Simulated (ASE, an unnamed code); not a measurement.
**Ta2H10C4Cl8O3 (P2_1/c) (108 atoms): cost and accuracy of settings**

One fixed geometry of Ta2H10C4Cl8O3 (P2_1/c) (108 atoms) is solved on a ladder of settings. A setting counts as converged where the r.m.s. difference of forces stays under 1 % of the r.m.s. force.

Program: the unnamed code. Level of theory: Kohn-Sham DFT, PBE+D4, PAW (set soft_2), plane waves. Results are calculated unless marked as measured.

Most raw output is cut from this account.

## Step 1: Starting point

The cell holds 108 atoms: 8 Ta, 40 H, 16 C, 32 Cl and 12 O. Its edges and angles: a = 6.639 Å, b = 26.008 Å, c = 10.653 Å, α = 90.0°, β = 114.3°, γ = 90.0°. It derives from Ta2H10C4Cl8O3 (P2_1/c), repeated 1×1×1. Ta2H10C4Cl8O3, space group P2_1/c, structure from the Crystallography Open Database, 1 x 1 x 1 conventional cells; every coordinate displaced by a Gaussian of 0.02 Å; bonds to H set to neutron lengths (C-H 1.089, N-H 1.015, O-H 0.983, B-H 1.19 Å) where the listed ones are shorter.

What the set-up can't give: No spin–orbit coupling is included, so levels derived from the heavy atoms are approximate.

## Step 2: Plane-wave single point

The first run fixes the reference, at a cutoff of 420 eV.

input.yaml reads:

```yaml
crystal:
  lattice:
    - [6.6388, 0.0, 0.0]
    - [0.0, 26.0083, 0.0]
    - [-4.37581, 0.0, 9.71248]
  atoms:
    - { symbol: Ta, position: [0.43709, 0.89376, 0.16416] }
    - { symbol: Ta, position: [0.55868, 0.39254, 0.33627] }
    - { symbol: Ta, position: [0.55783, 0.10893, 0.83387] }
    - { symbol: Ta, position: [0.4419, 0.60681, 0.66759] }
    - { symbol: Ta, position: [0.52219, 0.85826, 0.52847] }
    - { symbol: Ta, position: [0.47847, 0.35779, 0.97077] }
    - { symbol: Ta, position: [0.48259, 0.14084, 0.46935] }
    - { symbol: Ta, position: [0.51413, 0.64248, 0.02786] }
    - { symbol: H, position: [0.65838, 0.99329, 0.59699] }
    - { symbol: H, position: [0.34195, 0.49221, 0.90402] }
    - { symbol: H, position: [0.34127, 0.0074, 0.40069] }
    - { symbol: H, position: [0.65712, 0.50653, 0.09884] }
    - { symbol: H, position: [0.75732, 0.96034, 0.48964] }
    - { symbol: H, position: [0.24144, 0.46019, 0.01232] }
    - { symbol: H, position: [0.23865, 0.04041, 0.50981] }
    - { symbol: H, position: [0.75772, 0.5406, 0.98802] }
    - { symbol: H, position: [0.94862, 0.97659, 0.656] }
    - { symbol: H, position: [0.05881, 0.47931, 0.84819] }
    - { symbol: H, position: [0.05419, 0.02026, 0.34782] }
    - { symbol: H, position: [0.94362, 0.52175, 0.15549] }
    - { symbol: H, position: [0.64942, 0.94287, 0.80197] }
    - { symbol: H, position: [0.36107, 0.44214, 0.69941] }
    - { symbol: H, position: [0.35485, 0.05861, 0.19798] }
    - { symbol: H, position: [0.63777, 0.55819, 0.30109] }
    - { symbol: H, position: [0.93442, 0.94268, 0.85567] }
    - { symbol: H, position: [0.07345, 0.44251, 0.64936] }
    - { symbol: H, position: [0.07278, 0.05859, 0.14893] }
    - { symbol: H, position: [0.93366, 0.55906, 0.35195] }
    - { symbol: H, position: [0.93211, 0.84847, 0.85201] }
    - { symbol: H, position: [0.05807, 0.3486, 0.64585] }
    - { symbol: H, position: [0.06463, 0.15173, 0.14682] }
    - { symbol: H, position: [0.93238, 0.65288, 0.35066] }
    - { symbol: H, position: [0.78989, 0.86899, 0.95005] }
    - { symbol: H, position: [0.2105, 0.36725, 0.55081] }
    - { symbol: H, position: [0.2192, 0.13186, 0.05146] }
    - { symbol: H, position: [0.7807, 0.6316, 0.44764] }
    - { symbol: H, position: [0.67598, 0.76531, 0.78897] }
    - { symbol: H, position: [0.32681, 0.26574, 0.7112] }
    - { symbol: H, position: [0.31836, 0.23685, 0.20618] }
    - { symbol: H, position: [0.67809, 0.73572, 0.29022] }
    - { symbol: H, position: [0.39574, 0.77949, 0.74688] }
    - { symbol: H, position: [0.60494, 0.27779, 0.75593] }
    - { symbol: H, position: [0.61073, 0.22193, 0.25687] }
    - { symbol: H, position: [0.39356, 0.72256, 0.24557] }
    - { symbol: H, position: [0.59428, 0.79528, 0.91034] }
    - { symbol: H, position: [0.41528, 0.29558, 0.59063] }
    - { symbol: H, position: [0.40586, 0.20504, 0.09558] }
    - { symbol: H, position: [0.58893, 0.70519, 0.40934] }
    - { symbol: C, position: [0.77929, 0.96688, 0.59371] }
    - { symbol: C, position: [0.22156, 0.46479, 0.90586] }
    - { symbol: C, position: [0.22436, 0.03441, 0.40942] }
    - { symbol: C, position: [0.77541, 0.53531, 0.09196] }
    - { symbol: C, position: [0.77264, 0.92013, 0.79381] }
    - { symbol: C, position: [0.22793, 0.41918, 0.70936] }
    - { symbol: C, position: [0.21955, 0.08066, 0.20713] }
    - { symbol: C, position: [0.77528, 0.57951, 0.29564] }
    - { symbol: C, position: [0.78698, 0.86704, 0.84715] }
    - { symbol: C, position: [0.21254, 0.36735, 0.65326] }
    - { symbol: C, position: [0.21013, 0.13224, 0.15432] }
    - { symbol: C, position: [0.79015, 0.63195, 0.3485] }
    - { symbol: C, position: [0.5618, 0.79259, 0.80123] }
    - { symbol: C, position: [0.43949, 0.29054, 0.69823] }
    - { symbol: C, position: [0.44324, 0.20803, 0.20089] }
    - { symbol: C, position: [0.56407, 0.70818, 0.29953] }
    - { symbol: Cl, position: [0.64949, 0.96551, 0.22581] }
    - { symbol: Cl, position: [0.35336, 0.46627, 0.27629] }
    - { symbol: Cl, position: [0.35051, 0.03108, 0.77662] }
    - { symbol: Cl, position: [0.65459, 0.53069, 0.7264] }
    - { symbol: Cl, position: [0.35704, 0.90161, 0.93374] }
    - { symbol: Cl, position: [0.63735, 0.40333, 0.56683] }
    - { symbol: Cl, position: [0.64656, 0.09706, 0.066] }
    - { symbol: Cl, position: [0.35636, 0.59726, 0.43113] }
    - { symbol: Cl, position: [0.12358, 0.94039, 0.14572] }
    - { symbol: Cl, position: [0.87554, 0.44011, 0.35922] }
    - { symbol: Cl, position: [0.87377, 0.05927, 0.85651] }
    - { symbol: Cl, position: [0.12955, 0.5603, 0.64688] }
    - { symbol: Cl, position: [0.22577, 0.81611, 0.12561] }
    - { symbol: Cl, position: [0.78229, 0.31844, 0.38007] }
    [... 24 atom lines left out ...]
    - { symbol: O, position: [0.2459, 0.08452, 0.34824] }
    - { symbol: O, position: [0.75023, 0.58391, 0.15285] }
    - { symbol: O, position: [0.58469, 0.84196, 0.74972] }
    - { symbol: O, position: [0.41418, 0.34202, 0.75205] }
    - { symbol: O, position: [0.41029, 0.15894, 0.25363] }
    - { symbol: O, position: [0.59191, 0.65903, 0.25298] }
kpoints:
  mp_grid: { grid: [2, 1, 2] }
hamiltonian:
  xc: pbe
  dispersion: d4
scf:
  occupations: { method: gaussian, width: 0.05 }
output:
  forces: true
  stress: true
  populations: true
  dos:
    method: { smearing: { sigma: 0.1 } }
    de: 0.1
    projected: { site_lists: { C: [C], Cl: [Cl], H: [H], O: [O], Ta: [Ta] } }
  eigenvalues: true
  write_density: true
  write_potential: true
  volumetric_format: npy
```

On the command line:

```bash
dft run input.yaml --threads 4 --pin off --max-ram 8192MiB --backend cpu --events-out ev --progress --plain --runs-dir out
```

Elapsed: 56 s, on 4 threads of Intel Xeon 6975P-C (Granite Rapids), shared host; peak memory 6 GiB; 3.6 min of CPU time.

The program notes that it cut back its work space to fit the memory limit.

The run gave:

| Item | Value |
| --- | --- |
| free energy | -125531.6577 eV |
| free energy per atom | -1162.3302 eV/atom |
| SCF cycles | 11 |
| pressure | 1.912 GPa |
| r.m.s. force component | 0.6581 eV/Å |
| longest force | 3.525 eV/Å |
| Fermi energy | 2.758 eV |
| gap (highest filled to lowest empty level) | 2.724 eV |
| spilling of the projection | 0.007363 |

The r.m.s. force component of 0.66 eV/Å and the pressure of 1.9 GPa set the scale for the differences below.

## Step 3: Γ point alone

Γ alone is the cheapest sampling; it is sound only if the cell is large enough.

input.yaml, as its differences from that of step 2:

```diff
@@ -8,3 +8,3 @@
 kpoints:
-  mp_grid: { grid: [2, 1, 2] }
+  mp_grid: { grid: [1, 1, 1] }
 hamiltonian:
@@ -23,4 +23 @@
   eigenvalues: true
-  write_density: true
-  write_potential: true
-  volumetric_format: npy
```

It took 13 s on 4 threads; peak memory 2.1 GiB; 49 s of CPU time.

Forces differ from the reference by 56 meV/Å r.m.s., 8.5 % of their size, far over a tolerance of 1 %; the energy by +12 meV/atom, the pressure by +0.21 GPa and the gap by -0.031 eV. The setting is coarser than the default on purpose.

## Step 4: Support functions medium

With localised support functions most steps grow linearly with size, though the diagonalisation grows faster unless the density matrix is cut; this run measures error and cost at this size. The level medium gives here a grid of 48×144×60 points and a radius of 3.72 Å. Besides, the program derives a nominal cutoff of 464 eV for this run, against the reference's 420.

This step: Kohn-Sham DFT, PBE+D4, PAW (set soft_2), localised support functions (medium) (unnamed code).

input.yaml, the sections that differ from step 3:

```yaml
kpoints:
  mp_grid: { grid: [2, 1, 2] }
scf:
  occupations: { method: gaussian, width: 0.05 }
  eigensolver: { kind: { support_functions: { accuracy: medium } } }
  max_iter: 150
output:
  forces: true
  stress: true
# crystal, hamiltonian: as in step 3
```

Elapsed: 2 min, on 4 threads; peak memory 3.6 GiB.

The program notes that the band table was not solved further than the SCF left it and it switched symmetry off.

Keys that differ from the reference: support_functions.accuracy = "medium" and scf.max_iter = 150.

Forces differ from the reference by 4.6 meV/Å r.m.s., 0.70 % of their size, within a tolerance of 1 %; the energy by -2.7 meV/atom. It took 2 min and 14 cycles; the reference's time can't be set against it, since the two runs asked for unlike analyses.

## Step 5: Cutoff 500 eV

A higher cutoff tests whether the basis of the reference is converged. It goes from 420 to 500 eV.

This step: Kohn-Sham DFT, PBE+D4, PAW (set soft_2), plane waves (unnamed code).

input.yaml, the sections that differ from step 4:

```yaml
scf:
  occupations: { method: gaussian, width: 0.05 }
output:
  forces: true
  stress: true
  populations: true
  dos:
    method: { smearing: { sigma: 0.1 } }
    de: 0.1
    projected: { site_lists: { C: [C], Cl: [Cl], H: [H], O: [O], Ta: [Ta] } }
  eigenvalues: true
basis:
  ecutwfc: "500 eV"
# crystal, kpoints, hamiltonian: as in step 4
```

Wall time 66 s (4 threads); peak memory 6.2 GiB; 4.2 min of CPU time.

Forces differ from the reference by 3.8 meV/Å r.m.s., 0.58 % of their size, within a tolerance of 1 %; the energy by -1.8 meV/atom.

## Step 6: Support functions low

The cell is solved in localised support functions. The level low gives here a grid of 36×144×60 points and a radius of 3.72 Å.

This step: Kohn-Sham DFT, PBE+D4, PAW (set soft_2), localised support functions (low) (unnamed code).

input.yaml, the sections that differ from step 5:

```yaml
scf:
  occupations: { method: gaussian, width: 0.05 }
  eigensolver: { kind: { support_functions: { accuracy: low } } }
  max_iter: 150
output:
  forces: true
  stress: true
# crystal, kpoints, hamiltonian: as in step 5
# basis: removed
```

The job ended after 80 s (4 threads; peak memory 2.9 GiB; 5 min of CPU time).

Keys that differ from the reference: support_functions.accuracy = "low" and scf.max_iter = 150.

Forces differ from the reference by 4.7 meV/Å r.m.s., 0.72 % of their size, within a tolerance of 1 %; the energy by -2.7 meV/atom. It took 80 s and 11 cycles; the reference's time can't be set against it, since the two runs asked for unlike analyses.

## Step 7: Cutoff 350 eV

The basis is cut, and this run measures the price in accuracy. It goes from 420 to 350 eV.

This step: Kohn-Sham DFT, PBE+D4, PAW (set soft_2), plane waves (unnamed code).

input.yaml, the sections that differ from step 6:

```yaml
scf:
  occupations: { method: gaussian, width: 0.05 }
output:
  forces: true
  stress: true
  populations: intrinsic
  dos:
    method: { smearing: { sigma: 0.1 } }
    de: 0.1
    projected: { site_lists: { C: [C], Cl: [Cl], H: [H], O: [O], Ta: [Ta] } }
  eigenvalues: true
basis:
  ecutwfc: "350 eV"
# crystal, kpoints, hamiltonian: as in step 6
```

Run time: 38 s. Hardware: 4 threads; peak memory 6.3 GiB; 2.5 min of CPU time.

The program notes that the cutoff lies under the one recommended for these potentials.

Forces differ from the reference by 18 meV/Å r.m.s., 2.7 % of their size, over a tolerance of 1 %; the energy by +18 meV/atom and the pressure by +0.065 GPa.

## Step 8: The ladder side by side

Differences are against the plane-wave reference (Kohn-Sham DFT, PBE+D4, PAW (set soft_2), plane waves), whose r.m.s. force component is 0.658 eV/Å. Energies are set beside the reference only for runs with its functional, potentials and electron count. The program adds a Pulay correction for the finite basis to its stress, so pressure follows the cutoff otherwise than in a code without one. Times are for 4 threads of Intel Xeon 6975P-C (Granite Rapids), shared host. The reference's time includes the DOS and grids, which some other runs skip.

```
                     run  Δ force, r.m.s. (meV/Å)  share of r.m.s. force (%)  Δ energy (meV/atom)  Δ pressure (GPa)  Δ gap (eV)  cycles   time  host memory (GiB)
               reference                        -                          -                    -                 -           -      11   56 s                6.0
           Γ point alone                     55.7                       8.46                 11.5             0.214     -0.0306      11   13 s                2.1
support functions medium                     4.59                      0.698                -2.71           -0.0085      0.0018      14  2 min                3.6
           cutoff 500 eV                     3.81                      0.579                -1.85           -0.0092     -1.0e-4      11   66 s                6.2
   support functions low                     4.73                      0.718                -2.69           -0.0076      0.0038      11   80 s                2.9
           cutoff 350 eV                     18.1                       2.74                 17.7            0.0648     -7.0e-4      11   38 s                6.3
```

[end of part 1 of 2]

[Logs are printed without paths, hosts, clocks, repeated set-up lines and the standing remarks that a program may print on its own settings, such as how far it seeks lower states.]

[Hosts, paths, dates, database ids (printed as entryN), source tags and the programs' standing remarks are cut or masked in the printed files.]
